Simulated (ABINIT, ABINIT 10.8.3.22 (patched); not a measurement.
# How the form of the self-energy moves the gap of LiF (P6_3mc)

Wanted: the gap of LiF (P6_3mc) under several approximations, with cost.

Main program and level: ABINIT 10.8.3.22 (patched build); LDA and many-body steps on it, plane waves.

## 1. The structure

It takes space group P6_3mc (No. 186, hexagonal). Conventional cell: a = 3.061 Å, b = 3.061 Å, c = 4.807 Å, α = 90.00°, β = 90.00°, γ = 120.00°. Li has 4 F at 1.85 to 1.86 Å nearest. Nearest to F lie 4 Li at 1.85 to 1.86 Å. Farther neighbours and most contacts between anions are not listed.

The cell and positions are those that the Materials Project relaxed with its own functionals (PBE, PBE+U or r2SCAN), kept fixed. This is not the form that LiF usually takes at ambient conditions.

## 2. Empty states on the mesh, 3×3×2 mesh, 43 bands

This step: ABINIT 10.8.3.22 (patched build); DFT, LDA, plane waves, norm-conserving pseudopotentials.

The sums over transitions need many empty states on a uniform mesh; this step solves for them.

run.abi reads:

```
acell 3*1.0 Angstrom
rprim 
  3.060939817494 -0.000000000024 0.000000000000
  -1.530469908727 2.650851641417 0.000000000000
  0.000000000000 0.000000000000 4.807324570000
ntypat 2
znucl 3 9
natom 4
typat 1 1 2 2
xred 
  0.333333333333 0.666666666667 0.381154260000
  0.666666666667 0.333333333333 0.881154260000
  0.333333333333 0.666666666667 0.993843740000
  0.666666666667 0.333333333333 0.493843740000
pp_dirpath "pseudos"
pseudos "Li.upf, F.upf"
ecut 36
ngkpt 3 3 2
nshiftk 1
shiftk 0 0 0
kptopt 1
chksymbreak 0
iscf -2
irdden 1
istwfk *1
nband 43
nbdbuf 4
tolwfr 1e-09
nstep 60
prtvol 0
indata_prefix "in"
outdata_prefix "out"
tmpdata_prefix "tmp"
```

On the command line:

```bash
$ abinit run.abi > log
```

Numbers of over 12 decimals in the logs are rounded to 6 here.

The log of the run:

```text
.Version 10.8.3.22 of ABINIT. v10.8.2 released Aug 2026.

 Symmetries : space group P6_3 m c (#186); Bravais hP (primitive hexag.)
[... echo of the input left out ...]
== DATASET  1 ==================================================================
-   mpi_nproc: 1, omp_nthreads: -1 (-1 if OMP is not activated)

--- !DatasetInfo
iteration_state: {dtset: 1, }
dimensions: {natom: 4, nkpt: 6, mband: 43, nsppol: 1, nspinor: 1, nspden: 1, mpw: 2730, }
cutoff_energies: {ecut:  36.0, pawecutdg:  -1.0, }
[...]
1.04621    1.04621    1.05123    1.13156    1.14260    1.14260    1.21148    1.27372
   1.37949    1.37949    1.52025    1.52025    1.56202    1.64008    1.64008    1.65473
   1.65473    1.73379    1.82676
 prteigrs : prtvol=0 or 1, do not print more k-points.

== END DATASET(S) ==============================================================
================================================================================

 -outvars: echo values of variables after computation  --------
            nband          43
             nkpt           6
          spgroup         186
 [... the other variables as echoed above ...]

 Calculation completed.
```

Run time: 9.8 s. Hardware: 1 MPI rank of Arm Neoverse V1, shared host; peak memory 0.07 GiB.

This step gave:

* gap: 7.629 eV
* k of the valence top: 0, 0, 0
* k of the conduction bottom: 0, 0, 0
* least direct gap: 7.629 eV
* k points computed: 6
* lowest point of the top converged band, above the valence top: 46.77 eV

On this mesh the gap is 7.629 eV.

The density comes from a self-consistent run that is not shown.

## 3. Screening, 3×3×2 mesh, 39 bands, screening to 122.5 eV

The RPA dielectric matrix is built and inverted for each q.

This step: RPA screening on LDA, plane waves, norm-conserving pseudopotentials.

run.abi, as its differences from that of step 2:

```diff
@@ -22,10 +22,11 @@
 chksymbreak 0
-iscf -2
-irdden 1
 istwfk *1
-nband 43
-nbdbuf 4
-tolwfr 1e-09
-nstep 60
-prtvol 0
+occopt 1
+irdwfk 1
+optdriver 3
+nband 39
+ecuteps 4.5
+inclvkb 2
+awtr 1
+symchi 1
 indata_prefix "in"
```

On the command line:

```bash
$ abinit run.abi > log
```

The log of the run:

```text
.Version 10.8.3.22 of ABINIT. v10.8.2 released Aug 2026.

 Symmetries : space group P6_3 m c (#186); Bravais hP (primitive hexag.)
[... echo of the input left out ...]
== DATASET  1 ==================================================================
-   mpi_nproc: 1, omp_nthreads: -1 (-1 if OMP is not activated)

--- !DatasetInfo
iteration_state: {dtset: 1, }
dimensions: {natom: 4, nkpt: 6, mband: 39, nsppol: 1, nspinor: 1, nspden: 1, mpw: 2730, }
cutoff_energies: {ecut:  36.0, pawecutdg:  -1.0, }
electrons: {nelect:   2.00000000E+01, charge:   0.00000000E+00, occopt:   1.00000000E+00, tsmear:   1.00000000E-02, }

 SCREENING: Calculation of the susceptibility and dielectric matrices

 Based on a program developped by R.W. Godby, V. Olevano, G. Onida, and L. Reining.
 Incorporated in ABINIT by V. Olevano, G.-M. Rignanese, and M. Torrent.
.Using double precision arithmetic ; gwpc =  8

[... cell and pseudopotentials left out ...]
--------------------------------------------------------------------------------

 ==== K-mesh for the wavefunctions ====
 Number of points in the irreducible wedge :     6
[... list of points left out ...]
 Together with 12 symmetry operations and time-reversal symmetry
 yields    18 points in the full Brillouin Zone.

 ==== Q-mesh for the screening function ====
 Number of points in the irreducible wedge :     6
[... list of points left out ...]
 Together with 12 symmetry operations and time-reversal symmetry
 yields    18 points in the full Brillouin Zone.

 setmesh: FFT mesh size selected  =    20x   20x   36
          total number of points  =        14400

 vcoul_init : cutoff-mode = AUXILIARY_FUNCTION
 q-points for optical limit:   1
     1)      0.000010    0.000020    0.000030

- screening: taking advantage of time-reversal symmetry
- Maximum band index for partially occupied states nbvw = 10
- Remaining bands to be divided among processors   nbcw = 29
- Number of bands treated by each node ~29

 Number of electrons calculated from density =   20.0000; Expected =   20.0000
 average of density, n =  0.075978
 r_s =    1.4647
 omega_plasma =   26.5889 [eV]

 calculating chi0 at frequencies [eV] :
  1    0.000000E+00    0.000000E+00
  2    0.000000E+00    2.658891E+01

--------------------------------------------------------------------------------
  q-point number  1        q = ( 0.000000, 0.000000, 0.000000) [r.l.u.]
--------------------------------------------------------------------------------
[... chi0 elements left out ...]
 For q-point:  0.000010 0.000020 0.000030
  dielectric constant =   1.8611
  dielectric constant without local fields =   1.9441

  Average fulfillment of the sum rule on Im[epsilon] for q-point    1 :     35.89  [%]
[... wings left out ...]
  q-point number  2        q = ( 0.333333, 0.000000, 0.000000) [r.l.u.]
--------------------------------------------------------------------------------
[... chi0 elements left out ...]
  Average fulfillment of the sum rule on Im[epsilon] for q-point    2 :     43.68  [%]

 [... 4 further q-points ...]
```

Elapsed: 6.5 s, on 1 MPI rank; peak memory 0.12 GiB.

Numbers from this step:

* ε∞ with local fields, on this mesh, along the program's q direction: 1.861
* the same without local fields: 1.944
* plasma frequency: 26.59 eV
* plane waves in the screening matrix: 111

Local fields lower ε∞ by 4 %. On a Γ-centred mesh this coarse the value itself is usually too large, while a short band sum pulls it down.

## 4. G0W0, Godby-Needs plasmon pole

The self-energy is evaluated for the states that the input lists, and the levels follow from it, in one-shot runs by the linearised quasiparticle equation.

This step: G0W0 on LDA, plane waves, norm-conserving pseudopotentials.

run.abi, as its differences from that of step 3:

```diff
@@ -25,8 +25,15 @@
 irdwfk 1
-optdriver 3
+optdriver 4
 nband 39
+gwcalctyp 0
+ecutsigx 36
+symsigma 1
+nkptgw 1
+kptgw 
+  0.0000000000 0.0000000000 0.0000000000
+bdgw 
+  8 12
 ecuteps 4.5
-inclvkb 2
-awtr 1
-symchi 1
+irdscr 1
+ppmodel 1
 indata_prefix "in"
```

On the command line:

```bash
$ abinit run.abi > log
```

The log of the run:

```text
.Version 10.8.3.22 of ABINIT. v10.8.2 released Aug 2026.

 Symmetries : space group P6_3 m c (#186); Bravais hP (primitive hexag.)
[... echo of the input left out ...]
== DATASET  1 ==================================================================
-   mpi_nproc: 1, omp_nthreads: -1 (-1 if OMP is not activated)

--- !DatasetInfo
iteration_state: {dtset: 1, }
dimensions: {natom: 4, nkpt: 6, mband: 39, nsppol: 1, nspinor: 1, nspden: 1, mpw: 2730, }
cutoff_energies: {ecut:  36.0, pawecutdg:  -1.0, }
electrons: {nelect:   2.00000000E+01, charge:   0.00000000E+00, occopt:   1.00000000E+00, tsmear:   1.00000000E-02, }

 SIGMA: Calculation of the GW corrections

 Based on a program developped by R.W. Godby, V. Olevano, G. Onida, and L. Reining.
 Incorporated in ABINIT by V. Olevano, G.-M. Rignanese, and M. Torrent.
.Using double precision arithmetic ; gwpc =  8

[... cell and pseudopotentials left out ...]
--------------------------------------------------------------------------------

 ==== K-mesh for the wavefunctions ====
 Number of points in the irreducible wedge :     6
[... list of points left out ...]
 Together with 12 symmetry operations and time-reversal symmetry
 yields    18 points in the full Brillouin Zone.

 ==== Q-mesh for screening function ====
 Number of points in the irreducible wedge :     6
[... list of points left out ...]
 Together with 12 symmetry operations and time-reversal symmetry
 yields    18 points in the full Brillouin Zone.

 vcoul_init : cutoff-mode = AUXILIARY_FUNCTION
 q-points for optical limit:   1
     1)      0.000010    0.000020    0.000030
 setmesh: FFT mesh size selected  =    27x   27x   50
          total number of points  =        36450

 Number of electrons calculated from density =   20.0000; Expected =   20.0000
 average of density, n =  0.075978
 r_s =    1.4647
 omega_plasma =   26.5889 [eV]

 === KS Band Gaps ===
  >>>> For spin  1
   Minimum direct gap =   7.6288 [eV], located at k-point      :   0.0000  0.0000  0.0000
   Fundamental gap    =   7.6288 [eV], Top of valence bands at :   0.0000  0.0000  0.0000
                                       Bottom of conduction at :   0.0000  0.0000  0.0000
 SIGMA fundamental parameters:
 PLASMON POLE MODEL  1
 number of plane-waves for SigmaX                 2719
 number of plane-waves for SigmaC and W            111
 number of plane-waves for wavefunctions          2719
 number of bands                                    39
 number of independent spin polarizations            1
 number of spinorial components                      1
 number of k-points in IBZ                           6
 number of q-points in IBZ                           6
 number of symmetry operations                      12
 number of k-points in BZ                           18
 number of q-points in BZ                           18
 number of frequencies for dSigma/dE                 9
 frequency step for dSigma/dE [eV]                0.25
 number of omega for Sigma on real axis              0
 max omega for Sigma on real axis  [eV]           0.00
 zcut for avoiding poles [eV]                     0.10

 EPSILON^-1 parameters (SCR file):
 dimension of the eps^-1 matrix on file            111
 dimension of the eps^-1 matrix used               111
 number of plane-waves for wavefunctions          2719
 number of bands                                    39
 number of q-points in IBZ                           6
 number of frequencies                               2
 number of real frequencies                          1
 number of imag frequencies                          1

 matrix elements of self-energy operator (all in [eV])

 Perturbative Calculation

--- !SelfEnergy_ee
iteration_state: {dtset: 1, }
kpoint     : [   0.000,    0.000,    0.000, ]
spin       : 1
KS_gap     :    7.629
QP_gap     :   12.203
Delta_QP_KS:    4.574
data: !SigmaeeData |
     Band     E0 <VxcDFT>   SigX SigC(E0)      Z dSigC/dE  Sig(E)    E-E0       E
        8  -2.904 -22.386 -30.091   4.753   0.827  -0.209 -24.828  -2.442  -5.345
        9  -2.904 -22.386 -30.091   4.753   0.827  -0.209 -24.828  -2.442  -5.345
       10  -2.751 -22.530 -30.170   4.776   0.826  -0.210 -24.897  -2.367  -5.118
       11   4.878  -9.847  -4.920  -2.475   0.900  -0.111  -7.641   2.207   7.084
       12   9.090 -12.247  -6.707  -2.326   0.885  -0.130  -9.403   2.844  11.934

== END DATASET(S) ==============================================================
================================================================================

 -outvars: echo values of variables after computation  --------
           etotal      0.0000000000E+00
            nband          39
             nkpt           6
          spgroup         186
 [... the other variables as echoed above ...]

 Calculation completed.
```

It took 2.6 s on 1 MPI rank; peak memory 0.12 GiB.

This step gave:

```yaml
g0w0_gap_on_the_points_computed: 12.20 eV
starting_gap_on_the_mesh: 7.629 eV
k_of_the_valence_top: 0, 0, 0
k_of_the_conduction_bottom: 0, 0, 0
z_at_the_valence_top: 0.826
z_at_the_conduction_bottom: 0.9
least_direct_g0w0_gap_on_the_computed_points: 12.20 eV
```

The gap on the mesh goes from 7.63 eV to 12.20 eV, a correction of +4.57 eV.

## 5. G0W0, Hybertsen-Louie plasmon pole

run.abi, as its differences from that of step 4:

```diff
@@ -37,3 +37,3 @@
 irdscr 1
-ppmodel 1
+ppmodel 2
 indata_prefix "in"
```

On the command line:

```bash
$ abinit run.abi > log
```

The log of the run:

```text
.Version 10.8.3.22 of ABINIT. v10.8.2 released Aug 2026.

 Symmetries : space group P6_3 m c (#186); Bravais hP (primitive hexag.)
[... echo of the input left out ...]
== DATASET  1 ==================================================================
-   mpi_nproc: 1, omp_nthreads: -1 (-1 if OMP is not activated)

--- !DatasetInfo
iteration_state: {dtset: 1, }
dimensions: {natom: 4, nkpt: 6, mband: 39, nsppol: 1, nspinor: 1, nspden: 1, mpw: 2730, }
cutoff_energies: {ecut:  36.0, pawecutdg:  -1.0, }
electrons: {nelect:   2.00000000E+01, charge:   0.00000000E+00, occopt:   1.00000000E+00, tsmear:   1.00000000E-02, }

 SIGMA: Calculation of the GW corrections

 Based on a program developped by R.W. Godby, V. Olevano, G. Onida, and L. Reining.
 Incorporated in ABINIT by V. Olevano, G.-M. Rignanese, and M. Torrent.
.Using double precision arithmetic ; gwpc =  8

[... cell and pseudopotentials left out ...]
--------------------------------------------------------------------------------

 ==== K-mesh for the wavefunctions ====
 Number of points in the irreducible wedge :     6
[... list of points left out ...]
 Together with 12 symmetry operations and time-reversal symmetry
 yields    18 points in the full Brillouin Zone.

 ==== Q-mesh for screening function ====
 Number of points in the irreducible wedge :     6
[... list of points left out ...]
 Together with 12 symmetry operations and time-reversal symmetry
 yields    18 points in the full Brillouin Zone.

 vcoul_init : cutoff-mode = AUXILIARY_FUNCTION
 q-points for optical limit:   1
     1)      0.000010    0.000020    0.000030
 setmesh: FFT mesh size selected  =    27x   27x   50
          total number of points  =        36450

 Number of electrons calculated from density =   20.0000; Expected =   20.0000
[...]
number of q-points in IBZ                           6
 number of symmetry operations                      12
 number of k-points in BZ                           18
 number of q-points in BZ                           18
 number of frequencies for dSigma/dE                 9
 frequency step for dSigma/dE [eV]                0.25
 number of omega for Sigma on real axis              0
 max omega for Sigma on real axis  [eV]           0.00
 zcut for avoiding poles [eV]                     0.10

 EPSILON^-1 parameters (SCR file):
 dimension of the eps^-1 matrix on file            111
 dimension of the eps^-1 matrix used               111
 number of plane-waves for wavefunctions          2719
 number of bands                                    39
 number of q-points in IBZ                           6
 number of frequencies                               2
 number of real frequencies                          1
 number of imag frequencies                          1

 matrix elements of self-energy operator (all in [eV])

 Perturbative Calculation

--- !SelfEnergy_ee
iteration_state: {dtset: 1, }
kpoint     : [   0.000,    0.000,    0.000, ]
spin       : 1
KS_gap     :    7.629
QP_gap     :   12.895
Delta_QP_KS:    5.266
data: !SigmaeeData |
     Band     E0 <VxcDFT>   SigX SigC(E0)      Z dSigC/dE  Sig(E)    E-E0       E
        8  -2.904 -22.386 -30.091   4.191   0.900  -0.111 -25.548  -3.162  -6.066
        9  -2.904 -22.386 -30.091   4.191   0.900  -0.111 -25.548  -3.162  -6.066
       10  -2.751 -22.530 -30.170   4.137   0.900  -0.112 -25.681  -3.152  -5.903
       11   4.878  -9.847  -4.920  -2.664   0.934  -0.070  -7.733   2.114   6.992
       12   9.090 -12.247  -6.707  -2.435   0.928  -0.077  -9.364   2.882  11.972

== END DATASET(S) ==============================================================
================================================================================

 -outvars: echo values of variables after computation  --------
           etotal      0.0000000000E+00
            nband          39
             nkpt           6
          spgroup         186
 [... the other variables as echoed above ...]

 Calculation completed.
```

It took 2.6 s on 1 MPI rank; peak memory 0.12 GiB.

This step gave:

```yaml
g0w0_gap_on_the_points_computed: 12.89 eV
starting_gap_on_the_mesh: 7.629 eV
k_of_the_valence_top: 0, 0, 0
k_of_the_conduction_bottom: 0, 0, 0
z_at_the_valence_top: 0.9
z_at_the_conduction_bottom: 0.934
least_direct_g0w0_gap_on_the_computed_points: 12.89 eV
```

Against G0W0 in ABINIT (3×3×2 mesh, 39 bands, screening to 122.5 eV, Godby-Needs plasmon pole), the gap moves by +0.693 eV.

## 6. G0W0, von der Linden-Horsch plasmon pole

run.abi, as its differences from that of step 5:

```diff
@@ -37,3 +37,3 @@
 irdscr 1
-ppmodel 2
+ppmodel 3
 indata_prefix "in"
```

On the command line:

```bash
$ abinit run.abi > log
```

The log of the run:

```text
.Version 10.8.3.22 of ABINIT. v10.8.2 released Aug 2026.

 Symmetries : space group P6_3 m c (#186); Bravais hP (primitive hexag.)
[... echo of the input left out ...]
== DATASET  1 ==================================================================
-   mpi_nproc: 1, omp_nthreads: -1 (-1 if OMP is not activated)

--- !DatasetInfo
iteration_state: {dtset: 1, }
dimensions: {natom: 4, nkpt: 6, mband: 39, nsppol: 1, nspinor: 1, nspden: 1, mpw: 2730, }
cutoff_energies: {ecut:  36.0, pawecutdg:  -1.0, }
[...]
10  -2.751 -22.530 -30.170   4.701   0.898  -0.114 -25.169  -2.640  -5.391
       11   4.878  -9.847  -4.920  -2.638   0.940  -0.064  -7.696   2.151   7.029
       12   9.090 -12.247  -6.707  -2.363   0.932  -0.073  -9.286   2.961  12.051

== END DATASET(S) ==============================================================
================================================================================

 -outvars: echo values of variables after computation  --------
           etotal      0.0000000000E+00
            nband          39
             nkpt           6
          spgroup         186
 [... the other variables as echoed above ...]

 Calculation completed.
```

Elapsed: 2.2 s, on 1 MPI rank; peak memory 0.12 GiB.

This step gave:

| Property | Result |
| --- | --- |
| G0W0 gap on the points computed | 12.42 eV |
| starting gap on the mesh | 7.629 eV |
| k of the valence top | 0, 0, 0 |
| k of the conduction bottom | 0, 0, 0 |
| least direct G0W0 gap on the computed points | 12.42 eV |

Against G0W0 in ABINIT (3×3×2 mesh, 39 bands, screening to 122.5 eV, Godby-Needs plasmon pole), the gap moves by +0.218 eV.

## 7. G0W0, Engel-Farid plasmon pole

run.abi, as its differences from that of step 6:

```diff
@@ -37,3 +37,3 @@
 irdscr 1
-ppmodel 3
+ppmodel 4
 indata_prefix "in"
```

On the command line:

```bash
$ abinit run.abi > log
```

The log of the run:

```text
.Version 10.8.3.22 of ABINIT. v10.8.2 released Aug 2026.

 Symmetries : space group P6_3 m c (#186); Bravais hP (primitive hexag.)
[... echo of the input left out ...]
== DATASET  1 ==================================================================
-   mpi_nproc: 1, omp_nthreads: -1 (-1 if OMP is not activated)

--- !DatasetInfo
iteration_state: {dtset: 1, }
dimensions: {natom: 4, nkpt: 6, mband: 39, nsppol: 1, nspinor: 1, nspden: 1, mpw: 2730, }
cutoff_energies: {ecut:  36.0, pawecutdg:  -1.0, }
[...]
10  -2.751 -22.530 -30.170   4.770   0.847  -0.181 -24.961  -2.431  -5.182
       11   4.878  -9.847  -4.920  -2.544   0.913  -0.096  -7.673   2.174   7.052
       12   9.090 -12.247  -6.707  -2.334   0.899  -0.112  -9.364   2.883  11.973

== END DATASET(S) ==============================================================
================================================================================

 -outvars: echo values of variables after computation  --------
           etotal      0.0000000000E+00
            nband          39
             nkpt           6
          spgroup         186
 [... the other variables as echoed above ...]

 Calculation completed.
```

Run time: 2.2 s. Hardware: 1 MPI rank; peak memory 0.12 GiB.

This step gave:

```
G0W0 gap on the points computed              : 12.23 eV
starting gap on the mesh                     : 7.629 eV
k of the valence top                         : 0, 0, 0
k of the conduction bottom                   : 0, 0, 0
least direct G0W0 gap on the computed points : 12.23 eV
```

Against G0W0 in ABINIT (3×3×2 mesh, 39 bands, screening to 122.5 eV, Godby-Needs plasmon pole), the gap moves by +0.032 eV.

(Continued in part 2 of 2.)

[Paths, hosts, dates, memory and timing lines, banners, echoed tables and standing remarks are left out of the program output.]

[Logs are printed without paths, hosts, clocks, repeated set-up lines and the standing remarks that a program may print on its own settings, such as how far it seeks lower states.]

[Runs of the session that timed out or met a known fault of the program may be left out.]

[Hosts, paths, dates, database ids (printed as entryN), source tags and the programs' standing remarks are cut or masked in the printed files.]

[G0W0 gaps are taken among the corrected bands and points alone; a level outside them can change the order at an edge.]

[Where the unnamed code stands beside ABINIT at settings called matched, ABINIT's density can come from a denser mesh and the files from another edition; pairs whose starting gaps differed by over 0.03 eV were left out, so agreement reads better than it is.]
